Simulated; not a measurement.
# Levels of theory for the phonons of InP (P6_3mc), part 3 of 3

Which level is worth its cost for the vibrations of InP (P6_3mc)?

DFT LDA, scalar-relativistic, plane waves, PAW; PAW set soft_1 (the session's first sound run).

So far, highest optical mode at the zone centre (no LO-TO term) (cm⁻¹): step 4 (phonons at this level, cutoff 420 eV, k-mesh 9×9×6, LDA, PAW; PAW set soft_1) 334; step 6 (r2SCAN, PAW; PAW set soft_1, cell volume +4.3 %, cutoff 500 eV) 332.

In doubt: the program warns that the response may not be converged on this k-mesh (steps 4, 6), which bears on the force constants and all frequencies.

### 7. Relaxation at the next level, cutoff 420 eV, k-mesh 6×6×4

A screened hybrid mixes in a quarter of short-range exact exchange, which tends to open gaps and stiffen bonds; exact exchange is dear, so it runs on a coarser k mesh. The cell is relaxed at this level first, starting from the base cell; the level goes from LDA, PAW; PAW set soft_1 to HSE06, PAW; PAW set soft_1, with a 6×6×4 k mesh.

This step: DFT HSE06, scalar-relativistic, plane waves, PAW; PAW set soft_1.

input.yaml

```yaml
crystal:
  lattice:
    - [4.1109774335, 0.0, 0.0]
    - [-2.0554887167, 3.5602108918, 0.0]
    - [0.0, 0.0, 6.7539741587]
  atoms:
    - { symbol: In, position: [0.6666666667, 0.3333333333, 0.50032305] }
    - { symbol: In, position: [0.3333333333, 0.6666666667, 0.00032305] }
    - { symbol: P, position: [0.6666666667, 0.3333333333, 0.87467795] }
    - { symbol: P, position: [0.3333333333, 0.6666666667, 0.37467795] }
kpoints:
  mp_grid: { grid: [6, 6, 4] }
hamiltonian:
  xc: hse06
  pseudopotentials: { kind: paw, paw: { folder: soft_1 } }
scf:
  occupations: { method: fixed }
output:
  forces: true
  stress: true
  eigenvalues: true
  write_density: true
  write_potential: true
  elf: true
  volumetric_format: npy
relax:
  adjacent_minimum: "off"
  f_tol: 0.001
  max_steps: 60
  cell: { stress_tol: 0.01 }
```

Run with:

```console
> dft run input.yaml --threads 4 --pin off --max-ram 16384MiB --backend cpu --events-out ev --progress --plain --runs-dir out
```

Numbers of over 12 decimals in the logs are rounded to 6 here.

Output:

```text
[...]
davidson cushion auto → on  (no smearing: the cushion is to keep the highest requested band from converging to the state above it; pin scf.eigensolver.cushion to override)
Crystal: 4 atoms, lattice volume = 98.851 Å³
Basis set: ecut = 420 eV, 1919 PW (Γ), exchange–correlation on 60×60×96 points (8 copies of the dense FFT grid, shifted against one another)
[...]
--- Relaxed structure (5 steps of the walk, 5 accepted, 1 SCFs on fresh bases) ---
[...]
cell:  # Å, volume = 102.7888 Å³
    - [4.168146, -2.9268515683038467e-11, 0]
    - [-2.084073, 3.609720, 0]
    - [0, 0, 6.831707]
  atoms:
    - { symbol: In, position: [0.666667, 0.333333, 0.500062] }
    - { symbol: In, position: [0.333333, 0.666667, 6.214887421329183e-5] }
    - { symbol: P, position: [0.666667, 0.333333, 0.874939] }
    - { symbol: P, position: [0.333333, 0.666667, 0.374939] }
[key lines of the parts left out:]
Free energy (F): -12717.139253 eV
Fermi energy:    6.401330 eV
P = ⅓ Tr σ = 0.0022 GPa (0.022 kbar)
```

The job ended after 2.7 min (4 threads of Arm Neoverse V2, shared host; peak memory 2.5 GiB).

Relaxation path:

```tsv
step	energy less that of the first step (eV)	largest force component (eV/Å)	pressure (GPa)	volume (Å³)
1	0.0000	0.0033	2.95	98.85
2	-0.0325	0.0001	-0.64	103.77
3	-0.0346	0.0003	-0.04	102.85
4	-0.0346	0.0014	0.00	102.79
5	-0.0346	0.0002	0.00	102.79
6*	-0.0351	0.0002	0.00	102.79
```

Relaxation steps marked * repeat the geometry before them on a plane-wave basis chosen anew for their cell, so energy and pressure can jump there.

Forces are held to the 12 operations that the run works with; a distortion that breaks them can't arise in this run.

```tsv
conventional cell, symmetrised	before	after	change
a (Å)	4.111	4.168	+1.4 %
b (Å)	4.111	4.168	+1.4 %
c (Å)	6.754	6.832	+1.2 %
volume (Å³/atom)	24.71	25.70	+4.0 %
```

Final coordinates:

```xyz
4
Lattice="4.1681 0.0000 0.0000 -2.0841 3.6097 0.0000 0.0000 0.0000 6.8317" Properties=species:S:1:pos:R:3 pbc="T T T"
In    2.0841    1.2032    3.4163
In    0.0000    2.4065    0.0004
P     2.0841    1.2032    5.9773
P     0.0000    2.4065    2.5615
```

This step gave:

```
pressure           : 0.002182 GPa
gap on the k-mesh  : 1.438 eV
volume per atom    : 25.70 Å³
direct gap on mesh : 1.438 eV
```

The volume is 25.70 Å³/atom, +4.0 % against the base level.

### 8. Phonons at this level, cutoff 420 eV, k-mesh 6×6×4

Phonons at this level's own cell. They come from finite displacements.

input.yaml, the sections that differ from step 7:

```yaml
crystal:
  lattice:
    - [4.1681455139, 0.0, 0.0]
    - [-2.0840727569, 3.6097199017, 0.0]
    - [0.0, 0.0, 6.8317072128]
  atoms:
    - { symbol: In, position: [0.6666666667, 0.3333333333, 0.5000621489] }
    - { symbol: In, position: [0.3333333333, 0.6666666667, 6.21489e-05] }
    - { symbol: P, position: [0.6666666667, 0.3333333333, 0.8749388511] }
    - { symbol: P, position: [0.3333333333, 0.6666666667, 0.3749388511] }
output:
  eigenvalues: true
phonons:
  method: fd
  supercell: [1, 1, 1]
# kpoints, hamiltonian, scf: as in step 7
# relax: removed
```

Output:

```text
[...]
Crystal: 4 atoms, lattice volume = 102.789 Å³
Basis set: ecut = 420 eV, 1985 PW (Γ), exchange–correlation on 90×90×144 points (27 copies of the dense FFT grid, shifted against one another)
Bands: 22, of which v1, the nominal top of the filled ones, is band 18 counted from 1 (17 counted from 0)
Symmetry: 12 space group operations
k-points: 21 of 144 (time reversal used)
[...]
density of states and harmonic sums: on the 17×17×9 q-mesh, interpolated from the force constants of a 1×1×1 supercell (no non-analytic term)
  largest difference from the sums on the solved wave vectors: F 4.21e-1 eV, S 6.79e-4 and C_V 2.58e-4 eV/K
  zero-point energy: 0.151559 eV/cell   skipped modes (ω ≤ 0): 3   left out of the sums: 9.61e-5 of the cell's modes: C_V's classical limit lies that fraction below 3 k_B per atom; for a crystal, a wire or a layer, F and S can be off by more, and a phonons.interpolated_qmesh denser along its periods is the remedy for the sampling
[key lines of the parts left out:]
Free energy (F): -12717.139252 eV
Fermi energy:    6.401326 eV
```

Wall time 3.8 min (4 threads); peak memory 3.4 GiB; 14 min of CPU time.

The highest optical mode at the zone centre (no LO-TO term) is 336.3 cm⁻¹, +2.0 cm⁻¹ against the base run, at a volume +4.0 % from the base. Acoustic zeros apart, the lowest mode solved is real, 55.7 cm⁻¹.

### 9. Comparing the runs

Times are for 4 threads of Arm Neoverse V2, shared host. The runs compared:

```tsv
no.	level	highest optical mode at the zone centre (no LO-TO term) (cm⁻¹)	volume per atom (Å³)	lowest optical zone-centre mode (cm⁻¹)	time	memory (GiB)
1	LDA, PAW; PAW set soft_1	334.3	24.71	50.63	19 min	3.9
2	r2SCAN, PAW; PAW set soft_1	332.0	25.77	53.89	8.9 min	4.3
3	HSE06, PAW; PAW set soft_1	336.3	25.70	55.69	3.8 min	3.4
```

### 10. The ladder

All rungs together, with their cost.

Cost is the CPU time of the rung's last relaxation and its phonon run, which differ in method or in what they compute, so the costs are not like for like. Ladder, by row:

```tsv
level	volume (Å³/atom)	gap on mesh (eV)	highest optical mode at Γ (cm⁻¹)	lowest solved mode, acoustic zeros apart (cm⁻¹)	highest frequency (cm⁻¹)	zero-point energy (eV/cell)	mean ε∞	core-minutes
LDA, PAW; PAW set soft_1	24.71	0.64	334.3	50.6	–	–	11.02	76
r2SCAN, PAW; PAW set soft_1	25.77	1.092	332	53.9	–	–	9.369	37.5
HSE06, PAW; PAW set soft_1	25.7	1.438	336.3	55.7	–	–	–	23.9
```

### 11. What came out

- highest optical mode at the zone centre (no LO-TO term), LDA, PAW; PAW set soft_1: 334 cm⁻¹
- highest optical mode at the zone centre (no LO-TO term), r2SCAN, PAW; PAW set soft_1: 332 cm⁻¹
- highest optical mode at the zone centre (no LO-TO term), HSE06, PAW; PAW set soft_1: 336 cm⁻¹

In words: Across the rungs the highest optical mode at the zone centre (no LO-TO term) spans 332 cm⁻¹ (r2SCAN, PAW; PAW set soft_1) to 336 cm⁻¹ (HSE06, PAW; PAW set soft_1), a spread of 1.3 % of the base value, while the cell spans 24.71 (LDA, PAW; PAW set soft_1) to 25.77 Å³/atom (r2SCAN, PAW; PAW set soft_1). The phonon runs cost from 14 min (HSE06, PAW; PAW set soft_1) to 76 min (LDA, PAW; PAW set soft_1) of CPU time. The rungs differ in method, mesh or in what they compute (field response, Raman tensors), so these times are not like for like. The lowest optical mode at Γ spans 51 cm⁻¹ (LDA, PAW; PAW set soft_1) to 56 cm⁻¹ (HSE06, PAW; PAW set soft_1). Each level has its own relaxed cell, and hybrids run on coarser k meshes. With the field response the log warns that the k mesh is coarse for the force constants too, so the frequencies may not be converged. In at least one run the field response is not settled by the k meshes in reach, so its dielectric tensor, Born charges and longitudinal modes are rough. The program warns that the Raman tensors are not converged in the k mesh, so the intensities are rough. The PAW files were made for PBE and serve the other functionals too. These are harmonic frequencies at zero temperature: anharmonic shifts, linewidths and thermal expansion are left out.

[Logs are printed without paths, hosts, clocks, repeated set-up lines and the standing remarks that a program may print on its own settings, such as how far it seeks lower states.]

[Hosts, paths, dates, database ids (printed as entryN), source tags and the programs' standing remarks are cut or masked in the printed files.]
